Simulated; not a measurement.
# Angle-resolved view of monolayer PrSbTe, part 3 of 4

How far below the vacuum do the levels of monolayer PrSbTe lie, and where along the normal do they sit? Spin–orbit coupling is left out of the bands unless a step names it.

DFT, LDA+U, plane-wave PAW, default files, scalar-relativistic.

So far, gap on the k-mesh (eV): step 3 (relaxing the atoms) 0.151.

In doubt: a part-filled 4f shell, where there is one, can sit in one of many states, so energies may not be the lowest and differences between runs may mislead; derivatives with an open 4f shell can jump between states, which bears on forces and vibrations.

**4. Bands by layer (continued)**

A(k,E), middle over k along the path and E. Zero: Fermi level.

Ten even steps from '_' (0.0 eV⁻¹) to '@' (6.0 eV⁻¹), each cell a mean:
```
__________::______..::........::--..____________::..________
____________::____::____________::==__________--____________
____________..__..________________::==______::..____________
______________..::__________________--==____==______________
______________==______________________++****________________
______________::--________________..::--**==::..____________
____________::====--..........::----::--**##________________
..........--++..__..............__..--==::::==__________....
++++--::......__..::____..______::++--==::::++----======++++
__..::..__::..____..::________--==--**------++++::..________
......::----________--..____==--====________..++__..........
________==::..______..****%%**==..____________::**..________
______....__..::--------==::........__..........++::________
______::________::==========----::....__________..**________
____::::____..==--..______________________________--++______
__..--____====..____________________________________**++____
++##==++==..____________::____________________________**@@++
##==..________________==--==____________________________::##
__________________..++______--______________________________
__________________--________..--____________________________
________________++____________..--__________________________
____________..==________________--..________________________
```
Columns: k along the path (Å⁻¹) from 0 to 2.58; rows upwards: E (eV) from -7.7 to 2.13.

Peaks of A(k,E) at the labelled points: for each region the eleven nearest the zero at most, each over 6 % of that point's highest, and the highest may be left out; weight and spread sum the levels within three half widths or 0.3 eV, so near peaks share levels. Peaks of the spectral function, the first 40 of 65 rows:

| point | weight on | E (eV) | A (1/eV) | weight near the peak | rms spread of levels (eV) |
| --- | --- | --- | --- | --- | --- |
| M | total | -5.54 | 23.95 | 4 | 0.01 |
| M | total | -3.76 | 23.92 | 4 | 0.013 |
| M | total | -2.4 | 25.03 | 8 | 0.069 |
| M | total | -2.32 | 24.27 | 8 | 0.069 |
| M | total | -1.6 | 19.29 | 8 | 0.155 |
| M | total | -1.32 | 25.08 | 6 | 0.13 |
| M | total | 2.12 | 14.51 | 6 | 0.093 |
| M | top | -5.54 | 1.2 | 0.197 | 0.01 |
| M | top | -3.76 | 11.86 | 1.986 | 0.013 |
| M | top | -2.4 | 11.6 | 3.812 | 0.069 |
| M | top | -2.32 | 11.82 | 3.812 | 0.069 |
| M | top | -1.6 | 5.418 | 2.969 | 0.149 |
| M | top | -1.32 | 11.67 | 2.423 | 0.114 |
| M | top | 2.12 | 6.912 | 2.946 | 0.092 |
| M | middle | -5.54 | 21.54 | 3.604 | 0.01 |
| M | middle | -2.42 | 1.913 | 0.375 | 0.035 |
| M | middle | -1.6 | 8.433 | 2.057 | 0.101 |
| M | middle | -1.32 | 1.73 | 1.152 | 0.11 |
| Γ | total | -2.14 | 11.04 | 2 | 0.021 |
| Γ | total | -1.5 | 9.488 | 2 | 0.032 |
| Γ | total | -1.46 | 9.516 | 2 | 0.032 |
| Γ | total | -1.02 | 7.769 | 2 | 0.086 |
| Γ | total | -0.84 | 8.728 | 8 | 0.153 |
| Γ | total | -0.62 | 32.37 | 9 | 0.094 |
| Γ | total | -0.56 | 30.31 | 9 | 0.094 |
| Γ | total | 0.42 | 6.68 | 2 | 0.124 |
| Γ | total | 0.68 | 6.783 | 2 | 0.124 |
| Γ | total | 2.16 | 25.46 | 9 | 0.079 |
| Γ | top | -2.14 | 5.324 | 0.971 | 0.021 |
| Γ | top | -1.5 | 3.642 | 0.763 | 0.032 |
| Γ | top | -1.46 | 3.652 | 0.763 | 0.032 |
| Γ | top | -1.02 | 3.132 | 0.782 | 0.086 |
| Γ | top | -0.84 | 3.593 | 3.737 | 0.145 |
| Γ | top | -0.62 | 15.87 | 4.321 | 0.088 |
| Γ | top | -0.56 | 14.89 | 4.321 | 0.088 |
| Γ | top | 0.42 | 3.122 | 0.937 | 0.124 |
| Γ | top | 0.68 | 3.176 | 0.937 | 0.124 |
| Γ | top | 2.16 | 11.58 | 3.902 | 0.077 |
| Γ | middle | -3.92 | 4.049 | 1.427 | 0.066 |
| Γ | middle | -3.8 | 5.424 | 1.427 | 0.066 |

The DOS has structure finer than the step of the table below, so its rows give means over 1 eV, whole bins alone (the curve runs from -30.0 to 1.93 eV). Peaks (eV: height): total -28.6: 51.0, -18.3: 16.4, -17.6: 15.8, -3.8: 15.1; Te 5p -2.1: 4.10, -0.6: 3.61; Sb 5p -4.5: 1.16, -3.4: 1.64, -1.6: 1.89, -0.7: 1.61; Pr 5d -10.0: 1.11, -1.7: 1.91, -0.8: 1.35; Pr 4f -3.8: 12.2.

* holds the states left over by the projection beside any projected weight of its own. DOS against E, zero at the Fermi level; means over each step; 7 of 11 lines; values in states/eV/cell:

| E (eV) | total | Te 5p | Sb 5p | Pr 5d | Pr 4f | Te 5s | Sb 5s |
| --- | --- | --- | --- | --- | --- | --- | --- |
| -29 | 15.3 | 1.4e-4 | 0.00982 | 0.00564 | 2.9e-4 | 2.6e-5 | 0.00268 |
| -28 | 4.70 | 6.7e-5 | 0.00175 | 0.00217 | 1.0e-4 | 1.2e-5 | 3.8e-4 |
| -27 | 0 | 0 | 0 | 0 | 0 | 0 | 0 |
| -26 | 0 | 0 | 0 | 0 | 0 | 0 | 0 |
| -25 | 0 | 0 | 0 | 0 | 0 | 0 | 0 |
| -24 | 0 | 0 | 0 | 0 | 0 | 0 | 0 |
| -23 | 0 | 0 | 0 | 0 | 0 | 0 | 0 |
| -22 | 0 | 0 | 0 | 0 | 0 | 0 | 0 |
| -21 | 0 | 0 | 0 | 0 | 0 | 0 | 0 |
| -20 | 0 | 0 | 0 | 0 | 0 | 0 | 0 |
| -19 | 0.292 | 0.00410 | 0.00303 | 6.7e-4 | 0 | 0.00361 | 0.00131 |
| -18 | 9.99 | 0.117 | 0.0995 | 0.0222 | 3.6e-4 | 0.0561 | 0.0323 |
| -17 | 1.72 | 0.0154 | 0.0157 | 0.00284 | 1.2e-4 | 0.00295 | 0.00313 |
| -16 | 0 | 0 | 0 | 0 | 0 | 0 | 0 |
| -15 | 0 | 0 | 0 | 0 | 0 | 0 | 0 |
| -14 | 0 | 0 | 0 | 0 | 0 | 0 | 0 |
| -13 | 0 | 0 | 0 | 0 | 0 | 0 | 0 |
| -12 | 0.377 | 0.00188 | 0.0227 | 0.00767 | 6.9e-5 | 0.00973 | 0.257 |
| -11 | 0.832 | 0.00253 | 0.128 | 0.0333 | 5.4e-4 | 0.0468 | 0.510 |
| -10 | 4.78 | 0.0102 | 0.184 | 0.444 | 0.00853 | 3.17 | 0.604 |
| -9 | 1.03 | 0.00116 | 0.155 | 0.0906 | 0.00284 | 0.00772 | 0.742 |
| -8 | 0.508 | 3.1e-4 | 0.108 | 0.0426 | 0.00196 | 5.5e-4 | 0.348 |
| -7 | 0.302 | 1.1e-4 | 0.0650 | 0.0250 | 0.00159 | 9.8e-5 | 0.208 |
| -6 | 0.208 | 5.1e-4 | 0.0631 | 0.0167 | 0.00124 | 4.8e-4 | 0.124 |
| -5 | 0.690 | 0.0111 | 0.550 | 0.0554 | 0.0133 | 0.00473 | 0.0370 |
| -4 | 5.45 | 0.286 | 1.02 | 0.216 | 3.69 | 0.0307 | 0.0649 |
| -3 | 3.53 | 1.19 | 1.13 | 0.548 | 0.263 | 0.0201 | 0.0772 |
| -2 | 7.15 | 3.56 | 1.45 | 1.73 | 0.0571 | 0.0199 | 0.0906 |
| -1 | 5.96 | 3.01 | 1.26 | 1.32 | 0.112 | 0.0376 | 0.0960 |
| 0 | 1.67 | 0.685 | 0.579 | 0.222 | 0.0503 | 0.00599 | 0.0912 |
| 1 | 1.05 | 0.0852 | 0.370 | 0.410 | 0.0537 | 0.00248 | 0.0798 |

Sums over each group's atoms; a table of it gives point samples, which can step over narrow peaks. Table of DOS of the group by E, zero at the Fermi level; 7 of 15 lines; values in states/eV:

| E (eV) | layer 3: Sb 5p | layer 1: Te 5p | other layers: Te 5p | layer 3: Sb 5s | layer 2: Pr 5d | other layers: Pr 5d | layer 2: Pr 4f |
| --- | --- | --- | --- | --- | --- | --- | --- |
| -20 | 0 | 0 | 0 | 0 | 0 | 0 | 0 |
| -18 | 0.0520 | 0.0336 | 0.0336 | 0.0128 | 0.00617 | 0.00617 | 1.4e-4 |
| -16 | 0 | 0 | 0 | 0 | 0 | 0 | 0 |
| -14 | 0 | 0 | 0 | 0 | 0 | 0 | 0 |
| -12 | 0.0115 | 0.00108 | 0.00108 | 0.269 | 0.00306 | 0.00306 | 2.3e-5 |
| -10 | 0.236 | 0.00948 | 0.00948 | 0.713 | 0.434 | 0.434 | 0.00794 |
| -8 | 0.196 | 2.8e-4 | 2.8e-4 | 0.581 | 0.0356 | 0.0356 | 0.00161 |
| -6 | 0.0313 | 2.3e-5 | 2.3e-5 | 0.165 | 0.00923 | 0.00923 | 7.3e-4 |
| -4 | 0.791 | 0.0763 | 0.0763 | 0.0463 | 0.0654 | 0.0654 | 1.56 |
| -2 | 1.44 | 1.89 | 1.89 | 0.0877 | 0.873 | 0.873 | 0.0276 |
| 0 | 0.677 | 0.130 | 0.130 | 0.140 | 0.0882 | 0.0882 | 0.0197 |

Simulated valence spectra by photon energy, shown to 13 eV, since a deeper line would dwarf them at some energies; the 100 % can be that line's tail at the edge; this run's widths, added to any smearing of the DOS itself: Gaussian 0.6 eV, Lorentzian 0.05 eV plus 0.03 an eV of depth. Table of intensity by binding energy, zero at the Fermi level; values in % of the maximum within 13 eV:

| binding energy (eV) | 21.2 eV | 150 eV | 1486.7 eV | 2984.3 eV | 5950 eV |
| --- | --- | --- | --- | --- | --- |
| -1.0 | 0.700 | 0.160 | 1.03 | 1.06 | 0.741 |
| -0.5 | 1.75 | 0.283 | 2.09 | 2.29 | 1.66 |
| 0.0 | 14.9 | 1.56 | 14.3 | 16.5 | 12.2 |
| 0.5 | 62.9 | 5.40 | 54.1 | 61.5 | 44.4 |
| 1.0 | 80.0 | 5.84 | 67.5 | 76.4 | 54.7 |
| 1.5 | 92.9 | 5.50 | 76.5 | 86.4 | 61.1 |
| 2.0 | 97.6 | 5.81 | 80.2 | 90.7 | 64.3 |
| 2.5 | 69.3 | 5.93 | 59.4 | 66.5 | 47.5 |
| 3.0 | 37.7 | 13.7 | 42.7 | 42.7 | 30.0 |
| 3.5 | 37.9 | 74.7 | 84.9 | 53.6 | 30.3 |
| 4.0 | 24.9 | 73.5 | 72.5 | 39.1 | 19.5 |
| 4.5 | 8.38 | 10.9 | 17.6 | 14.6 | 9.81 |
| 5.0 | 5.17 | 2.30 | 8.92 | 9.74 | 7.32 |
| 5.5 | 3.10 | 1.09 | 6.08 | 7.11 | 5.69 |
| 6.0 | 1.29 | 0.706 | 4.47 | 5.57 | 5.03 |
| 6.5 | 0.919 | 0.545 | 4.18 | 5.38 | 5.02 |
| 7.0 | 1.21 | 0.556 | 5.87 | 7.90 | 7.58 |
| 7.5 | 1.22 | 0.548 | 6.37 | 8.65 | 8.36 |
| 8.0 | 1.81 | 0.721 | 9.61 | 13.3 | 13.1 |
| 8.5 | 2.13 | 0.965 | 12.6 | 17.6 | 17.5 |
| 9.0 | 3.11 | 1.80 | 19.9 | 28.0 | 27.9 |
| 9.5 | 5.34 | 5.83 | 42.4 | 58.4 | 58.4 |
| 10.0 | 8.21 | 11.0 | 72.1 | 98.9 | 98.9 |
| 10.5 | 4.07 | 5.10 | 37.0 | 51.1 | 51.1 |
| 11.0 | 1.55 | 1.52 | 15.7 | 22.0 | 21.9 |
| 11.5 | - | 0.827 | 10.9 | 15.4 | 15.3 |
| 12.0 | - | 0.499 | 7.09 | 9.76 | 9.49 |
| 12.5 | - | 0.263 | 4.00 | 5.12 | 4.59 |

Maxima picked by a test of local sharpness, so broad peaks and shoulders can be missing; peaks within 0.45 eV of a curve's cut are left out. Valence peaks, by row:

| photon energy (eV) | binding energy (eV) | height (% of the maximum within 13 eV) | main shell | its share (%) |
| --- | --- | --- | --- | --- |
| 21.2 | 9.95 | 8.352 | Pr 5d | 74.6 |
| 21.2 | 3.6 | 38.38 | Pr 4f | 34.16 |
| 21.2 | 1.8 | 100 | Te 5p | 63.84 |
| 150 | 17.9 | 6.357 | Pr 5p | 95.87 |
| 150 | 9.95 | 11.14 | Te 5s | 92.4 |
| 150 | 3.75 | 100 | Pr 4f | 99.02 |
| 150 | 0.75 | 6.282 | Pr 4f | 49.43 |
| 1487 | 28.6 | 719.8 | Sb 4d | 99.93 |
| 1487 | 17.9 | 198.8 | Pr 5p | 97.68 |
| 1487 | 9.95 | 72.94 | Te 5s | 77.96 |
| 1487 | 3.7 | 100 | Pr 4f | 74.94 |
| 1487 | 1.8 | 82.05 | Te 5p | 58.93 |
| 1487 | 0.85 | 67.93 | Te 5p | 60.08 |
| 2984 | 28.6 | 509.1 | Sb 4d | 99.88 |
| 2984 | 17.9 | 270.3 | Pr 5p | 98.16 |
| 2984 | 9.95 | 100 | Te 5s | 79.27 |
| 2984 | 3.65 | 56.07 | Pr 4f | 42.83 |
| 2984 | 1.8 | 92.75 | Te 5p | 62.51 |
| 2984 | 0.85 | 77 | Te 5p | 63.55 |
| 5950 | 28.6 | 193.2 | Sb 4d | 99.73 |
| 5950 | 17.9 | 225.1 | Pr 5p | 98.36 |
| 5950 | 9.95 | 100 | Te 5s | 80.98 |
| 5950 | 3.5 | 30.37 | Sb 5p | 39.52 |
| 5950 | 1.85 | 65.7 | Te 5p | 65.41 |
| 5950 | 0.85 | 55.28 | Te 5p | 65.4 |

From the Fermi level. Table of planar mean, electrostatic potential by z:

z (Å), planar mean, electrostatic potential (eV) and a bar from the least value:
```
      0.0        5.5 ##############################
      0.5        5.5 ##############################
      1.0        5.5 ##############################
      1.5        5.5 ##############################
      2.0        5.5 ##############################
      2.5        5.5 ##############################
      3.0        5.5 ##############################
      3.5        5.5 ##############################
      4.0        5.4 ##############################
      4.5        5.4 ##############################
      5.0        5.4 ##############################
      5.5        5.3 ##############################
      6.0        4.7 #############################
      6.5        2.6 #########################
      7.0       -0.8 ###################
      7.5       -0.8 ###################
      8.0       -8.1 #####
      8.5       -9.3 ###
      9.0       -6.0 #########
      9.5       -0.5 ###################
     10.0       -0.1 ####################
     10.5       -6.7 ########
     11.0      -11.0 
     11.5       -9.5 ###
     12.0       -2.9 ###############
     12.5        0.6 #####################
     13.0       -3.2 ##############
     13.5       -7.8 ######
     14.0      -10.1 ##
     14.5       -3.6 #############
     15.0       -0.4 ###################
     15.5        0.4 #####################
     16.0        4.0 ###########################
     16.5        5.1 #############################
     17.0        5.4 ##############################
     17.5        5.4 ##############################
     18.0        5.4 ##############################
     18.5        5.5 ##############################
     19.0        5.5 ##############################
     19.5        5.5 ##############################
     20.0        5.5 ##############################
     20.5        5.5 ##############################
     21.0        5.5 ##############################
     21.5        5.5 ##############################
     22.0        5.5 ##############################
```

Sums over each group's atoms; left-over states aren't shared out by site. Site centres, by row:

| group | element | shell | occupied states | centre of occupied part (eV) | centre up to the window's top (eV) |
| --- | --- | --- | --- | --- | --- |
| layer 1 | Te | 5s | 1.708 | -9.875 | -9.846 |
| layer 1 | Te | 5p | 4.417 | -1.968 | -1.896 |
| layer 2 | Pr | 6s | 0.4548 | -6.808 | -6.589 |
| layer 2 | Pr | 5p | 5.794 | -17.92 | -17.92 |
| layer 2 | Pr | 5d | 2.352 | -3.089 | -2.221 |
| layer 2 | Pr | 4f | 2.092 | -3.635 | -3.068 |
| layer 3 | Sb | 5s | 3.241 | -8.667 | -8.206 |
| layer 3 | Sb | 5p | 6.585 | -3.556 | -3.082 |
| layer 3 | Sb | 4d | 19.99 | -28.61 | -28.6 |
| other layers | Pr | 6s | 0.4548 | -6.808 | -6.589 |
| other layers | Pr | 5p | 5.794 | -17.92 | -17.92 |
| other layers | Pr | 5d | 2.352 | -3.089 | -2.221 |
| other layers | Pr | 4f | 2.092 | -3.635 | -3.068 |
| other layers | Te | 5s | 1.708 | -9.875 | -9.846 |
| other layers | Te | 5p | 4.417 | -1.968 | -1.896 |

Table of broadened DOS, unweighted empty DOS by E, zero at the Fermi level:

| E (eV) | broadened DOS, unweighted empty DOS (states/eV/cell) |
| --- | --- |
| -0.925 | 2.2e-4 |
| -0.825 | 9.1e-4 |
| -0.725 | 0.00324 |
| -0.625 | 0.01000 |
| -0.525 | 0.0268 |
| -0.425 | 0.0626 |
| -0.325 | 0.128 |
| -0.225 | 0.228 |
| -0.125 | 0.360 |
| -0.025 | 0.504 |
| 0.075 | 0.634 |
| 0.175 | 0.726 |
| 0.275 | 0.772 |
| 0.375 | 0.780 |
| 0.475 | 0.768 |
| 0.575 | 0.761 |
| 0.675 | 0.782 |
| 0.775 | 0.843 |
| 0.875 | 0.945 |
| 0.975 | 1.07 |
| 1.075 | 1.19 |
| 1.175 | 1.29 |
| 1.275 | 1.37 |
| 1.375 | 1.45 |

Recipe: projected DOS times atomic cross section and asymmetry factor (linear light, 10° from the polarisation), occupied states only, Fermi edge at 20 K, a Lorentzian width of 0.05 eV growing by 0.03 eV per eV of binding energy, and a resolution of 0.6 eV. Each atom is damped by exp[−depth/(λ cos θ)], θ = 75° from the normal, λ from the universal curve. Curves are cut 10 eV under the photon energy, above any shell that the free atom's threshold puts out of reach, or at the lower edge of the window: 11.2 eV at 21.2 eV, 30 eV at 150 eV, 30 eV at 1486.7 eV, 30 eV at 2984.3 eV and 30 eV at 5950 eV. A star in tables and legends marks shells that hold the states left over by the projection (0.2 % of the filled ones), a stand-in for orbitals that the files don't project on. Matrix elements of the solid and inelastic losses aren't modelled, nor non-dipole terms, which matter above 3 keV.

Measured cost of this study's runs, whether or not they are used above (PrSbTe, 6 atoms, cutoff 420 eV), all on 4 threads of Arm Neoverse V1, shared host:

| run | level | k-mesh | dense mesh | wall time |
| --- | --- | --- | --- | --- |
| SCF and DOS | LDA+U, spin-polarised | 10×10×4 | 12×12×6 | 2.8 min |
| cell relaxation | LDA+U+D3(BJ), spin-polarised | 8×8×1 | – | 6.2 min |
| SCF, states at listed k-points and DOS | LDA+U, spin-polarised | 10×10×1 | – | 2.2 min |

[end of part 3 of 4]

[Logs are printed without paths, hosts, clocks, repeated set-up lines and the standing remarks that a program may print on its own settings, such as how far it seeks lower states.]

[Hosts, paths, dates, database ids (printed as entryN), source tags and the programs' standing remarks are cut or masked in the printed files.]

[Maps of the electrostatic potential energy from the program leave out the sawtooth potential of an applied field or a dipole correction, so their vacuum need not be flat; work functions include it.]
